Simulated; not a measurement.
# N_S (+1) in a 54-atom cell of ZnS (F-43m), part 2 of 2

Wanted: the geometry of N_S at charge +1 in ZnS (F-43m), and the states that it brings. We take a cell of 54 host atoms with 1 S taken out and 1 N put in.

Plane-wave PAW DFT, r2SCAN; relaxation and single points of a defect supercell at fixed charge in a uniform background.

So far: Starting point; Relaxation, r2SCAN.

## (3) Single point on the relaxed structure

Level of this step: plane-wave PAW DFT, r2SCAN; single point of a charged defect supercell on the structure relaxed with r2SCAN; PAW set soft_1.

Defect states can disperse in a cell of this size, so the energy is taken again at a 2×2×2 shifted mesh, on the relaxed structure. This run also reports how far each state near the gap is spread, and the spin density at the nuclei.

The sampling is now a 2×2×2 shifted mesh.

Input file qp1_M2.point/input.yaml:

```yaml
crystal:
  checkpoint: "../qp1_M2.relax.run"
  host: checkpoint
total_charge: 1
basis:
  ecutwfc: 500
  xc_grid: 2
hamiltonian:
  xc: r2scan
  pseudopotentials: { kind: paw, paw: { folder: soft_1 } }
kpoints:
  mp_grid: { grid: [2, 2, 2], shift: [0.5, 0.5, 0.5] }
magnetization:
  spin_polarized: true
  initial_magnetization: 2
  spin_locking: { lock_magnetization: hard }
scf:
  occupations: { method: fermi_dirac, width: 0.01 }
  max_iter: 60
output:
  forces: true
  eigenvalues: true
  charged_corrections:
    epsilon: 6.09
    static_epsilon: 9.21
    defect_position: [0.25, 0.583333, 0.583333]
  eigenstates: { localisation: true }
  populations: true
  efg: {}
checkpoint:
  read: "../qp1_M2.relax.run"
  write: "../qp1_M2.point.run"
  compress: false
  write_wavefunctions: false
  write_every: 100000
```

The run is started by

```console
$ dft run input.yaml --threads 4 --pin off --max-ram 15073MiB --backend cpu --events-out ev --progress --plain --runs-dir out
```

Numbers of over 12 decimals in the logs are rounded to 6 here.

The log of the run:

```text
[...]
crystal.checkpoint: the structure is that of <dir>, a `relax` run, at its step 9: its result, under r2scan at a charge of 1 e; 54 atoms read, 0 with a starting moment; crystal.structure_sha256 for this input is
[...]
Crystal: 54 atoms, lattice volume = 1057.178 Å³
Basis set: ecut = 500 eV, 26813 PW (Γ), exchange–correlation on 180×180×180 points (8 copies of the dense FFT grid, shifted against one another)
Bands: 297, of which v1, the nominal top of the filled ones, is band 242 counted from 1 (241 counted from 0)
Symmetry: 1 space group operations
[...]
k-points: 4 of 8 (time reversal used)
[...]
Stability of the state it starts from, as read at its close in the collinear treatment: not read, because the mixer in use, unlike msr1, does not test its closes by its own steps (another_mixer); its run was given moments
Starting moments: Σ|m| = 2 μB on 54 of 54 sites; this step starts from the density that it was given
[...]
SCF iter  12: F=-113783.746231 eV  HF=-113783.746231 eV  |F-HF|=7.13e-9  |Δ(HF+E_count)|=   3.62e-8  Δρ=1.10e-6 (↑1.05e-6 ↓1.10e-6)  dr2=3.58e-8  dr2_τ=3.59e-10  dr2_m=3.76e-10  M=2.000 μB ∫|m|=2.222 μB  ethr=2.06e-11  ⟨swp⟩=3.5  Hψ=6741  notcnv=0
SCF 1 converged in 12 iterations: F = -113783.746231 eV  dr2 = 3.58e-8
[...]
this state was not tested for a lower state beside it, because the mixer in use, unlike msr1, does not test its closes by its own steps (another_mixer; see scf.mixing.algorithm and scf.lower_state_search)
SCF converged after 12 iterations
Magnetization: 2.0000 μB (243.0000 up, 241.0000 down)
Absolute magnetization: 2.2318 μB (∫|ρ↑−ρ↓|, with the PAW one-centre terms)
[...]
Per-site moments (μB) at R_I (Å): [(0.00591145, 0.958969), (0.047228, 0.962275), (0.0076322, 0.962211), [... 51 left out ...]
Free energy (F): -113783.746231 eV
[...]
Internal energy: -113783.744568 eV  (E = F + TS)
E sigma→0 (E₀):  -113783.745400 eV
Entropy (-TS):   -0.001663 eV (-0.031 meV/atom)
Fermi energy:    5.275681 (↑ 6.885387, ↓ 5.152459) eV
[...]
--- Forces (eV/Å), atoms counted from 1 ---
  atom   1  Zn     0.03191676     0.03138834     0.03121660
  atom   2  S     -0.01672642    -0.02144340    -0.03510463
  [... 1 atom left out ...]
  atom   4  S     -0.04550950    -0.05149833    -0.04667952
  [... 1 atom left out ...]
  atom   6  S     -0.04905908    -0.04255792    -0.03033228
  [... 1 atom left out ...]
  atom   8  S     -0.04548563    -0.04696995    -0.04116199
  [... 1 atom left out ...]
  atom  10  N     -0.12303173    -0.13112791    -0.13177152
  [... 6 atoms left out ...]
  atom  17  Zn     0.06370576     0.07015623     0.07143900
  [... 11 atoms left out ...]
  atom  29  Zn     0.06802408     0.06547862     0.06990565
  [... 3 atoms left out ...]
  atom  33  Zn     0.07078208     0.06962436     0.06454686
  [... 1 atom left out ...]
  atom  35  Zn     0.09122032     0.09094955     0.09003083
  [... 10 atoms left out ...]
  atom  46  S     -0.04820338    -0.04528570    -0.04306831
  [... 1 atom left out ...]
  atom  48  S     -0.04281033    -0.04652700    -0.02783636
  [... 6 atoms left out ...]
  max |Σ_I F_I| component: 6.92e-4 eV/Å
--- PAW observables at the nuclei: V_zz in 10²¹ V/m², potentials from the cell's mean, atoms counted from 1 ---
  [... 6 lines on atoms farther from the defect left out ...]
  atom   4  S  V_zz =    +1.617548   η = 0.3447   by run symmetry: allowed
            electrostatic potential = -1632.405062 V   contact ρ = 19866.606767 e/Å³   contact ρ_s (e/Å³): all electrons +0.134481, valence +0.117799
  [... 2 lines on atoms farther from the defect left out ...]
  atom   6  S  V_zz =    +1.418245   η = 0.8686   by run symmetry: allowed
[...]
atom   8  S  V_zz =    +1.617065   η = 0.3413   by run symmetry: allowed
[...]
atom  10  N  V_zz =    +0.233893   η = 0.0124   by run symmetry: allowed
[...]
atom  17  Zn V_zz =    -6.640545   η = 0.0740   by run symmetry: allowed
[...]
atom  29  Zn V_zz =    -6.652728   η = 0.0728   by run symmetry: allowed
[...]
atom  33  Zn V_zz =    -6.642637   η = 0.0741   by run symmetry: allowed
[...]
atom  35  Zn V_zz =    -7.144205   η = 0.0025   by run symmetry: allowed
[...]
atom  46  S  V_zz =    +1.619262   η = 0.3442   by run symmetry: allowed
[...]
atom  48  S  V_zz =    +1.419818   η = 0.8678   by run symmetry: allowed
[...]
--- Charged-cell corrections in eV (Makov–Payne, q = +1.000 e, ε = 6.090 of the electrons, 9.210 with the ions) ---
[...]
E_corr1          = +0.335193  (monopole, q²α_M/2εL)
  F Makov-Payne    = n/a  (the rows are of the electrons' constant alone; dft place-levels tells what screens the charge)
[...]
--- Band table (eV; the first three rows and the last of 8) ---
[...]
[... further k-points left out ...]
--- Löwdin populations: 54 sites ---
  site symbol       q [e]    m [muB]
     0     Zn     10.6703     0.0011
     1      S      7.0849     0.0725
  [... 1 atom left out ...]
     3      S      7.0827     0.0811
  [... 1 atom left out ...]
     5      S      7.0849     0.0804
  [... 1 atom left out ...]
     7      S      7.0827     0.0811
  [... 1 atom left out ...]
     9      N      6.5736     0.2551
  [... 6 atoms left out ...]
    16     Zn     10.6588     0.0020
  [... 11 atoms left out ...]
    28     Zn     10.6586     0.0020
  [... 3 atoms left out ...]
    32     Zn     10.6586     0.0020
  [... 1 atom left out ...]
    34     Zn     10.6554     0.0030
  [... 10 atoms left out ...]
    45      S      7.0827     0.0811
  [... 1 atom left out ...]
    47      S      7.0849     0.0804
  [... 6 atoms left out ...]
  spilling = 0.010306 (of n_electrons = 484.000000)
```

Wall time 7.6 min (4 threads of Arm Neoverse V2, shared host); peak memory 8.1 GiB.

Under r2SCAN at a 2×2×2 shifted mesh the largest force component on this structure is 0.13 eV/Å, so it isn't at rest in these settings.

States next to the filling edge at the first k-point, on the run's own zero (eigenstates.tsv). The participation number counts the atoms that a state is spread over, of 54; bands count from 0.

| spin | band | energy (eV) | occupation | participation | largest share on | share |
| --- | --- | --- | --- | --- | --- | --- |
| down | 235 | 4.816 | 1.00 | 33.7 | S48 | 0.05 |
| down | 236 | 4.876 | 1.00 | 32.4 | N10 | 0.08 |
| down | 237 | 4.877 | 1.00 | 32.4 | N10 | 0.08 |
| down | 238 | 4.957 | 1.00 | 29.5 | N10 | 0.11 |
| down | 239 | 5.054 | 1.00 | 36.9 | N10 | 0.08 |
| down | 240 | 5.055 | 1.00 | 36.9 | N10 | 0.08 |
| down | 241 | 5.457 | 0.00 | 36.8 | N10 | 0.07 |
| down | 242 | 5.457 | 0.00 | 36.8 | N10 | 0.07 |
| down | 243 | 8.442 | 0.00 | 42.5 | N10 | 0.05 |
| down | 244 | 9.249 | 0.00 | 45.6 | Zn17 | 0.04 |
| down | 245 | 9.457 | 0.00 | 41.2 | Zn9 | 0.04 |
| up | 237 | 4.782 | 1.00 | 33.8 | N10 | 0.08 |
| up | 238 | 4.857 | 1.00 | 43.9 | N10 | 0.05 |
| up | 239 | 4.964 | 1.00 | 41.0 | N10 | 0.05 |
| up | 240 | 4.964 | 1.00 | 41.0 | N10 | 0.05 |
| up | 241 | 5.362 | 1.00 | 40.5 | N10 | 0.05 |
| up | 242 | 5.362 | 1.00 | 40.5 | N10 | 0.05 |
| up | 243 | 8.402 | 0.00 | 41.5 | N10 | 0.05 |
| up | 244 | 9.219 | 0.00 | 45.3 | Zn17 | 0.04 |
| up | 245 | 9.434 | 0.00 | 41.0 | Zn9 | 0.04 |
| up | 246 | 9.576 | 0.00 | 36.7 | Zn35 | 0.07 |
| up | 247 | 9.707 | 0.00 | 49.5 | Zn17 | 0.03 |

Under r2SCAN at the first k-point of a 2×2×2 shifted mesh, the highest filled state is spin up, spread over 41 of 54 atoms, and the lowest empty one, 0.10 eV above it, is spin down, spread over 37 of 54 atoms.

Valence electrons by atom (Löwdin), nearest atoms first, with the excess over far atoms of the same element, which can also hold differences between inequivalent host sites (the log counts sites from 0):

| atom | distance from the centre (Å) | electrons | excess |
| --- | --- | --- | --- |
| N10 | 0.02 | 6.574 | - |
| Zn17 | 1.98 | 10.659 | -0.013 |
| Zn35 | 1.98 | 10.655 | -0.016 |
| Zn29 | 1.98 | 10.659 | -0.013 |
| Zn33 | 1.98 | 10.659 | -0.013 |
| S4 | 3.75 | 7.083 | -0.013 |
| S46 | 3.75 | 7.083 | -0.013 |
| S8 | 3.75 | 7.083 | -0.013 |

The largest moments in the atoms' spheres: N10 0.18, S8 0.05, S46 0.05, S4 0.05, S6 0.05, S48 0.05 μB.

Isotropic hyperfine couplings from the contact spin densities (Fermi contact term with core polarisation, no dipolar part), the largest:

| atom | isotope | distance from the centre (Å) | contact spin density (e/Å³) | A (MHz) |
| --- | --- | --- | --- | --- |
| Zn17 | 67Zn | 1.98 | -0.571 | -11.9 |
| Zn29 | 67Zn | 1.98 | -0.571 | -11.9 |
| Zn33 | 67Zn | 1.98 | -0.571 | -11.9 |
| Zn35 | 67Zn | 1.98 | -0.435 | -9.0 |
| N10 | 14N | 0.02 | 0.249 | 6.0 |
| Zn11 | 67Zn | 4.45 | -0.269 | -5.6 |
| Zn15 | 67Zn | 4.45 | -0.269 | -5.6 |
| Zn27 | 67Zn | 4.45 | -0.269 | -5.6 |
| Zn9 | 67Zn | 7.00 | -0.261 | -5.4 |
| Zn5 | 67Zn | 4.45 | -0.255 | -5.3 |

From the caveats of place-levels on the r2SCAN run of this state at a 2×2×2 shifted mesh, each cut to its opening words:

- charge +1 (2 μB): it parts from the run at its places by a charge that spreads by about 2.9 Å along one vector (1.6 Å or more is wide), by its potential at epsilon 6.09, taken [...]
- charge +1 (2 μB): its moments are held at its close (magnetization.spin_locking), by a field of 0.105 eV a Bohr magneton, and its energy and levels are of the state that this [...]
- charge +1 (2 μB): flagged: stability check not made

## (4) What came out

| Item | Value |
| --- | --- |
| charge | +1 |
| total moment | 2.00 μB, locked in the input |
| energy over the lowest state of this charge, uncorrected | 0.11 eV |
| energy gained in the first finished relaxation of this state as set up | 1.58 eV, from the randomly displaced start |
| largest displacement from the ideal sites | 0.36 Å |
| neighbours of N10 | Zn 1.96, Zn 1.98, Zn 1.99, Zn 1.99, S 3.76, S 3.76, S 3.76, S 3.76, S 3.76, S 3.76, S 3.76, S 3.76, S 3.76, S 3.76 Å |
| move of N10 off its site | 0.01 Å |
| highest filled state at the first k-point | spin up, spread over 41 of 54 atoms |
| lowest empty state at the first k-point | 0.10 eV above it, spin down, spread over 37 of 54 atoms |
| largest moment in an atom's sphere | 0.18 μB on N10 |

At charge +1 the cell relaxes by 1.58 eV from its start (a figure that depends in part on that start) in its first finished relaxation; after the last one (r2SCAN) atoms stand up to 0.36 Å from the ideal sites; at the first k-point the highest filled state is spread over 41 of 54 atoms and the lowest empty one lies 0.10 eV above it. place-levels (r2SCAN) holds charge +1 at 0 μB (lowest) and 2 μB (0.12 eV over the lowest), and puts (+1/0) at 0.00 eV (with band filling) above the valence top, with a gap of 2.70 eV. Another run of this charge, with another spin or start, lies 0.11 eV lower under r2SCAN at a 2×2×2 shifted mesh, a margin that sampling or further relaxation can turn. The energy fell by 1.579 eV from the randomly displaced start; against the sites as typed, Zn35 ends farthest off, by 0.36 Å, once the mean shift is taken out. Under r2SCAN the spin or a carrier reads as spread out; as far as it is, those hyperfine couplings shrink as the cell grows and aren't those of a centre alone. What this leaves open: r2SCAN makes the gap too small and tends to spread out bound carriers; force components of up to 0.13 eV/Å remain in a run at the final settings.

[Logs are printed without paths, hosts, clocks, repeated set-up lines and the standing remarks that a program may print on its own settings, such as how far it seeks lower states.]

[Hosts, paths, dates, database ids (printed as entryN), source tags and the programs' standing remarks are cut or masked in the printed files.]

[A defect's name tells the site on which it was built; relaxed atoms can leave that site.]

[For some hosts the program warned that the k-mesh of the response run may be too coarse for force constants and the static dielectric constant; such warnings are not shown here.]
